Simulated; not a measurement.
## MoS2: what the settings do to the optical spectrum

How far do the settings move the optical read-outs of MoS2?

Main program and level: unnamed code; DFT, PBE, plane-wave PAW, default files, scalar-relativistic, independent-particle optical response without local fields.

Most raw output is cut from this account.

## Step 1: The starting structure

The cell holds 3 atoms: 1 Mo and 2 S. Its edges and angles: a = 3.160 Å, b = 3.160 Å, c = 29.962 Å, α = 90.0°, β = 90.0°, γ = 60.0°. It derives from MoS2. One layer cut from layered MoS2. Vacuum lies along c. The height across the vacuum is the one that the program set for its solve, not the one typed.

## Step 2: Relaxation

The structure was built or cut out here, so it is relaxed before any spectrum is computed.

This step: DFT, PBE, plane-wave PAW, default files, scalar-relativistic, relaxation.

The input, input.yaml:

```yaml
crystal:
  lattice:
    - [3.16, 0.0, 0.0]
    - [1.58, 2.73664028, 0.0]
    - [0.0, 0.0, 19.08115]
  atoms:
    - { symbol: Mo, position: [0.66666667, 0.66666667, 0.50016115] }
    - { symbol: S, position: [0.0, 0.0, 0.41926194] }
    - { symbol: S, position: [0.0, 0.0, 0.58073806] }
  periodic: [true, true, false]
kpoints:
  mp_grid: { grid: [10, 10, 1] }
scf:
  occupations: { method: fermi_dirac, width: 0.05 }
hamiltonian:
  xc: pbe
  pseudopotentials: { kind: paw }
output:
  forces: true
  stress: true
relax:
  f_tol: 0.02
  max_steps: 50
  cell: {}
```

Command:

```bash
> dft run input.yaml --threads 4 --pin off --max-ram 8192MiB --backend cpu --events-out ev --progress --plain --runs-dir out
```

Wall time 7.3 s (4 threads of Intel Xeon Platinum 8559C (Emerald Rapids), shared host); peak memory 0.56 GiB; 25 s of CPU time.

With the open boundary the program solves in a cell lengthened to 30.0 Å along the normal; volumes below are of that cell.

Step by step:

```tsv
step	energy less that of the first step (eV)	largest force component (eV/Å)	volume (Å³)
1	0.0000	0.6403	259.11
2	-0.0215	0.1577	261.96
3	-0.0231	0.0140	263.82
4	-0.0232	0.0013	263.18
5*	-0.0233	0.0013	263.18
```

Relaxation steps marked * repeat the geometry before them on a plane-wave basis chosen anew for their cell, so energy and pressure can jump there.

The run keeps the 6 symmetry operations that it works with, so distortions that break them were not tested.

```tsv
cell as run	before	after	change
a (Å)	3.160	3.185	+0.8 %
b (Å)	3.160	3.185	+0.8 %
```

The atoms that moved most (Å, along periodic axes as changes of fractional coordinates times the final cell, across vacuum about the mean position):

```tsv
atom	dx	dy	dz	length
S3	0.000	0.000	0.023	0.023
S2	0.000	0.000	-0.021	0.021
```

The relaxed structure:

```cif
data_structure
_symmetry_space_group_name_H-M 'P 1'
_symmetry_Int_Tables_number 1
_cell_length_a 3.1848
_cell_length_b 3.1848
_cell_length_c 29.9623
_cell_angle_alpha 90.000
_cell_angle_beta 90.000
_cell_angle_gamma 60.000
_cell_volume 263.18
loop_
_atom_site_label
_atom_site_type_symbol
_atom_site_fract_x
_atom_site_fract_y
_atom_site_fract_z
_atom_site_occupancy
Mo1 Mo 0.66667 0.66667 0.31845 1
S2 S 0.00000 0.00000 0.26630 1
S3 S 0.00000 0.00000 0.37061 1
```

The relaxation ends with a largest force component of 0.0013 eV/Å.

## Step 3: Spectrum

With the density converged, the vertical transitions are summed over the zone.

This step: DFT, PBE, plane-wave PAW, default files, scalar-relativistic, independent-particle optical response without local fields.

The input, input.yaml:

```yaml
crystal:
  lattice:
    - [3.1847507674, 0.0, 0.0]
    - [1.5923753837, 2.7580750693, 0.0]
    - [0.0, 0.0, 18.13]
  atoms:
    - { symbol: Mo, position: [0.6666666667, 0.6666666667, 0.4999990381] }
    - { symbol: S, position: [0.0, 0.0, 0.4138054324] }
    - { symbol: S, position: [0.0, 0.0, 0.5861945676] }
kpoints:
  mp_grid: { grid: [10, 10, 1] }
scf:
  occupations: { method: fixed }
hamiltonian:
  xc: pbe
  pseudopotentials: { kind: paw }
output:
  optics:
    e_range: [0, 12]
    de: 0.05
    sigma: 0.1
    nscf_kmesh: { grid: [18, 18, 1] }
    bands: { spectra_wanted_up_to: 12 }
```

Wall time 15 s (4 threads); peak memory 0.94 GiB.

Numbers from this step:

| Property | Result |
| --- | --- |
| static polarisability along x | 7.335 Å |
| onset (0.5 % absorbance, or the direct gap if higher) | 1.675 eV |
| strongest absorbance peak | 2.850 eV |
| peak absorbance | 29.41 % |
| least direct gap on the mesh | 1.675 eV |
| bands summed | 38 |
| spectra valid up to | 15.15 eV |
| program's estimate of the k-sum error in Im epsilon | 0.08 % |
| electrons in the f-sum | 19.22 |

The absorbance of the free sheet, E ∥ x or y by photon energy; read off at these points:

photon energy (eV), absorbance of the free sheet, E ∥ x or y (%) and a bar:
```
    1.250        0.0 
    1.500        0.0 
    1.750        3.9 ####
    2.000        4.6 #####
    2.250        5.0 #####
    2.500       10.7 ###########
    2.750       25.9 ##########################
    2.850       29.4 ##############################
    3.000       19.9 ####################
    3.250       11.0 ###########
    3.500       16.1 ################
    3.600       16.9 #################
    3.750       15.3 ################
    4.000       13.7 ##############
    4.250       17.6 ##################
    4.350       18.9 ###################
    4.500       16.6 #################
    4.750       14.6 ###############
    5.000       15.2 ################
    5.150       17.2 ##################
    5.250       14.9 ###############
    5.500       11.2 ###########
    5.750       15.0 ###############
    6.000       15.1 ###############
    6.250       16.3 #################
    6.500        9.6 ##########
    6.750        9.8 ##########
    7.000       10.1 ##########
    7.250        7.2 #######
    7.500        8.7 #########
    7.750        8.9 #########
    8.000        3.9 ####
    8.250        4.4 ####
    8.500        4.0 ####
    8.750        5.6 ######
    9.000        8.8 #########
    9.250        8.6 #########
    9.500        9.7 ##########
    9.750        9.0 #########
   10.000       10.6 ###########
   10.250       16.3 #################
   10.500       16.7 #################
   10.750       18.6 ###################
   11.000       16.0 ################
   11.250       13.9 ##############
   11.500       12.1 ############
   11.750       10.9 ###########
   12.000       12.9 #############
```

The most distinct maxima of the absorbance of the free sheet, E ∥ x or y lie at 2.85, 4.35, 6.25, 7.70 and 10.75 eV, the highest at 2.85 eV. 

## Step 4: Functional r2SCAN

r2SCAN is a meta-GGA; through the kinetic-energy density it tends to open gaps somewhat over a GGA.

This step: DFT, r2SCAN, plane-wave PAW, default files, scalar-relativistic, independent-particle optical response without local fields.

Edit input.yaml of step 3 so:

```diff
@@ -14,3 +14,3 @@
 hamiltonian:
-  xc: pbe
+  xc: r2scan
   pseudopotentials: { kind: paw }
```

Run time: 33 s. Hardware: 4 threads; peak memory 1.3 GiB.

Numbers from this step:

```
static polarisability along x                         : 6.759 Å
onset (0.5 % absorbance, or the direct gap if higher) : 1.779 eV
strongest absorbance peak                             : 3.025 eV
peak absorbance                                       : 30.81 %
least direct gap on the mesh                          : 1.779 eV
bands summed                                          : 37
spectra valid up to                                   : 15.51 eV
electrons in the f-sum                                : 20.05
```

The runs together. Table of absorbance of the free sheet by photon energy; read off at these points:

```tsv
photon energy (eV)	base run (%)	functional r2SCAN (%)
1.250	0	0
1.500	0.0283	1.7e-4
1.750	3.93	1.60
2.000	4.56	4.60
2.250	4.99	4.76
2.500	10.7	5.56
2.750	25.9	18.7
2.850	29.4	22.9
3.000	19.9	30.5
3.250	11.0	13.6
3.500	16.1	10.1
3.600	16.9	7.62
3.750	15.3	13.6
4.000	13.7	16.5
4.250	17.6	14.0
4.350	18.9	14.8
4.500	16.6	16.5
4.650	15.0	18.7
4.750	14.6	17.2
5.000	15.2	14.6
5.150	17.2	14.5
5.250	14.9	14.7
5.500	11.2	17.1
5.750	15.0	11.1
6.000	15.1	14.0
6.250	16.3	13.6
6.500	9.64	15.8
6.750	9.79	12.6
7.000	10.1	7.69
7.250	7.18	9.12
7.500	8.70	9.37
7.750	8.91	9.23
8.000	3.85	8.34
8.250	4.38	7.33
8.500	4.00	3.54
8.750	5.62	4.45
9.000	8.79	3.01
9.250	8.57	3.76
9.500	9.73	7.05
9.750	9.01	8.36
10.000	10.6	10.3
10.250	16.3	9.94
10.500	16.7	9.67
10.750	18.6	13.4
11.000	16.0	16.4
11.250	13.9	16.6
11.500	12.1	17.6
11.750	10.9	17.2
12.000	12.9	15.6
```

The static polarisability goes from 7.34 to 6.76 Å, the least direct gap goes from 1.68 to 1.78 eV, the onset goes from 1.68 to 1.78 eV and the strongest peak goes from 2.85 to 3.02 eV, at 2.2 times the base run's time.

## Step 5: Scissors of 0.5 eV

A scissors shift moves all empty bands up rigidly, as a cheap stand-in for the quasiparticle correction.

This step: DFT, PBE, plane-wave PAW, default files, scalar-relativistic, independent-particle optical response without local fields.

Edit input.yaml of step 4 so:

```diff
@@ -14,3 +14,3 @@
 hamiltonian:
-  xc: r2scan
+  xc: pbe
   pseudopotentials: { kind: paw }
@@ -21,2 +21,3 @@
     sigma: 0.1
+    scissors: 0.5
     nscf_kmesh: { grid: [18, 18, 1] }
```

Run time: 15 s. Hardware: 4 threads; peak memory 0.94 GiB; 48 s of CPU time.

Read-outs, printed or worked out from the files:

| Item | Value |
| --- | --- |
| static polarisability along x | 6.422 Å |
| onset (0.5 % absorbance, or the direct gap if higher) | 2.175 eV |
| strongest absorbance peak | 3.349 eV |
| peak absorbance | 32.49 % |
| least direct gap on the mesh | 2.175 eV |
| spectra valid up to | 15.42 eV |
| electrons in the f-sum | 19.14 |

The runs together. Absorbance of the free sheet against photon energy; read off at these points:

```tsv
photon energy (eV)	base run (%)	scissors of 0.5 eV (%)
1.250	0	0
1.500	0.0283	0
1.750	3.93	0
2.000	4.56	0.0378
2.250	4.99	4.98
2.500	10.7	5.62
2.750	25.9	6.02
2.850	29.4	6.50
3.000	19.9	12.4
3.250	11.0	28.9
3.350	12.7	32.5
3.500	16.1	22.4
3.600	16.9	14.3
3.750	15.3	12.5
4.000	13.7	17.9
4.250	17.6	16.9
4.350	18.9	16.4
4.500	16.6	15.2
4.750	14.6	19.2
4.850	14.6	20.5
5.000	15.2	18.1
5.150	17.2	16.3
5.250	14.9	15.9
5.500	11.2	16.5
5.750	15.0	16.0
6.000	15.1	12.1
6.250	16.3	16.0
6.500	9.64	16.1
6.750	9.79	17.3
7.000	10.1	10.3
7.250	7.18	10.4
7.500	8.70	10.8
7.750	8.91	7.64
8.000	3.85	9.22
8.250	4.38	9.43
8.500	4.00	4.08
8.750	5.62	4.63
9.000	8.79	4.22
9.250	8.57	5.92
9.500	9.73	9.24
9.750	9.01	8.99
10.000	10.6	10.2
10.250	16.3	9.43
10.500	16.7	11.0
10.750	18.6	16.9
11.000	16.0	17.4
11.250	13.9	19.3
11.500	12.1	16.6
11.750	10.9	14.4
12.000	12.9	12.6
```

The static polarisability goes from 7.34 to 6.42 Å, the least direct gap goes from 1.68 to 2.18 eV, the onset goes from 1.68 to 2.18 eV and the strongest peak goes from 2.85 to 3.35 eV, at about the same cost.

## Step 6: A changed input

In this try the input is made faulty on purpose, to show what that does.

Edit input.yaml of step 5 so:

```diff
@@ -13,2 +13,3 @@
   occupations: { method: fixed }
+  max_iter: 60
 hamiltonian:
@@ -18,6 +19,5 @@
   optics:
-    e_range: [0, 12]
+    e_range: [-5, 10]
     de: 0.05
     sigma: 0.1
-    scissors: 0.5
     nscf_kmesh: { grid: [18, 18, 1] }
```

Wall time 0.11 s (4 threads); peak memory 0.097 GiB.

The run ended with an error.

The program's message: “Error: invalid value for `output.optics.e_range`: [-5, 10] eV must have 0 ≤ e_min (photon energies)”

The change that led to it: output.optics.e_range = [-5, 10].

The base run's input doesn't have this fault.

## Step 7: Coarser mesh, 6×6×1

The spectrum is a sum over the zone, so the mesh is the first thing to converge.

input.yaml, the sections that differ from step 6:

```yaml
scf:
  occupations: { method: fixed }
output:
  optics:
    e_range: [0, 12]
    de: 0.05
    sigma: 0.1
    nscf_kmesh: { grid: [6, 6, 1] }
    bands: { spectra_wanted_up_to: 12 }
# crystal, kpoints, hamiltonian: as in step 6
```

Wall time 8.9 s (4 threads); peak memory 0.72 GiB; 19 s of CPU time.

This step gave:

```
static polarisability along x                         : 7.336 Å
onset (0.5 % absorbance, or the direct gap if higher) : 1.675 eV
strongest absorbance peak                             : 2.850 eV
peak absorbance                                       : 29.40 %
least direct gap on the mesh                          : 1.675 eV
bands summed                                          : 38
spectra valid up to                                   : 15.19 eV
program's estimate of the k-sum error in Im epsilon   : 0.23 %
electrons in the f-sum                                : 19.21
```

The runs together. The absorbance of the free sheet by photon energy; read off at these points:

```tsv
photon energy (eV)	base run (%)	coarser mesh, 6×6×1 (%)
1.250	0	0
1.500	0.0283	0.0284
1.750	3.93	3.93
2.000	4.56	4.55
2.250	4.99	4.99
2.500	10.7	10.7
2.750	25.9	25.9
2.850	29.4	29.4
3.000	19.9	20.0
3.250	11.0	11.0
3.500	16.1	16.1
3.600	16.9	16.9
3.750	15.3	15.2
4.000	13.7	13.7
4.250	17.6	17.6
4.350	18.9	18.9
4.500	16.6	16.7
4.750	14.6	14.5
5.000	15.2	15.3
5.150	17.2	17.2
5.250	14.9	14.9
5.500	11.2	11.2
5.750	15.0	15.0
6.000	15.1	15.1
6.250	16.3	16.2
6.500	9.64	9.66
6.750	9.79	9.79
7.000	10.1	10.1
7.250	7.18	7.17
7.500	8.70	8.69
7.750	8.91	8.91
8.000	3.85	3.85
8.250	4.38	4.40
8.500	4.00	4.01
8.750	5.62	5.62
9.000	8.79	8.78
9.250	8.57	8.58
9.500	9.73	9.73
9.750	9.01	9.04
10.000	10.6	10.5
10.250	16.3	16.3
10.500	16.7	16.7
10.750	18.6	18.6
11.000	16.0	16.0
11.250	13.9	13.9
11.500	12.1	12.1
11.750	10.9	10.9
12.000	12.9	12.9
```

The static polarisability stays at 7.34 Å, the least direct gap stays at 1.68 eV, the onset stays at 1.68 eV and the strongest peak stays at 2.85 eV, in 61 % of the base run's time.

## Step 8: Uniaxial strain, x -2.0 %

How does the response follow a deformation of the cell?

input.yaml, the sections that differ from step 7:

```yaml
crystal:
  lattice:
    - [3.1210557521, 0.0, 0.0]
    - [1.560527876, 2.7580750693, 0.0]
    - [0.0, 0.0, 18.13]
  atoms:
    - { symbol: Mo, position: [0.6666666667, 0.6666666667, 0.4999990381] }
    - { symbol: S, position: [0.0, 0.0, 0.4138054324] }
    - { symbol: S, position: [0.0, 0.0, 0.5861945676] }
output:
  optics:
    e_range: [0, 12]
    de: 0.05
    sigma: 0.1
    nscf_kmesh: { grid: [18, 18, 1] }
    bands: { spectra_wanted_up_to: 12 }
# kpoints, scf, hamiltonian: as in step 7
```

The job ended after 29 s (4 threads; peak memory 1.2 GiB).

Numbers from this step:

| Item | Value |
| --- | --- |
| static polarisability along x | 7.152 Å |
| onset (0.5 % absorbance, or the direct gap if higher) | 1.772 eV |
| strongest absorbance peak | 2.799 eV |
| peak absorbance | 25.52 % |
| least direct gap on the mesh | 1.772 eV |
| spectra valid up to | 15.20 eV |
| program's estimate of the k-sum error in Im epsilon | 0.07 % |
| electrons in the f-sum | 19.28 |

The atoms keep their fractional positions in the strained cell; they aren't relaxed.

The static polarisability goes from 7.34 to 7.15 Å, the least direct gap goes from 1.68 to 1.77 eV, the onset goes from 1.68 to 1.77 eV and the strongest peak goes from 2.85 to 2.80 eV, at 2.0 times the base run's time.

## Step 9: Runs side by side

Missteps, static runs and runs along another axis are left out of this table.

Times are for 4 threads of Intel Xeon Platinum 8559C (Emerald Rapids), shared host. The runs compared:

```tsv
no.	run	static polarisability along x (Å)	onset (0.5 % absorbance, or the direct gap if higher) (eV)	strongest absorbance peak (eV)	time	memory (GiB)
1	spectrum	7.335	1.675	2.850	15 s	0.94
2	functional r2SCAN	6.759	1.779	3.025	33 s	1.3
3	scissors of 0.5 eV	6.422	2.175	3.349	15 s	0.94
4	coarser mesh, 6×6×1	7.336	1.675	2.850	8.9 s	0.72
5	uniaxial strain, x -2.0 %	7.152	1.772	2.799	29 s	1.2
```

## Step 10: What came out

* static polarisability along x: 7.34 Å
* onset (0.5 % absorbance, or the direct gap if higher): 1.68 eV
* strongest absorbance peak: 2.85 eV
* peak absorbance: 29.4 %

The static polarisability, missteps apart, moves most in “scissors of 0.5 eV” (-12 %), “functional r2SCAN” (-8 %) and “uniaxial strain, x -2.0 %” (-3 %). It changes by under 1 % in “coarser mesh, 6×6×1”. Lines 0.1 eV wide carry a tail of absorption under the direct gap, past the threshold already at 1.58 eV. Across the runs of step 9 the static polarisability along x runs from 6.42 Å (scissors of 0.5 eV) to 7.34 Å (coarser mesh, 6×6×1), while the wall time spans a factor of 3.7. Excitons and phonon-assisted transitions are missing, and so are local fields; PBE gaps are as a rule too small, which pulls the onset down and the polarisability up. In the base run ε includes the program's bounded estimate of what the bands above those summed add. In the base run the cell is 18.1 Å high, and the in-plane polarisability is (ε − 1) times that height over 4π; a run in another cell uses its own height.

[Logs are printed without paths, hosts, clocks, repeated set-up lines and the standing remarks that a program may print on its own settings, such as how far it seeks lower states.]

[Hosts, paths, dates, database ids (printed as entryN), source tags and the programs' standing remarks are cut or masked in the printed files.]
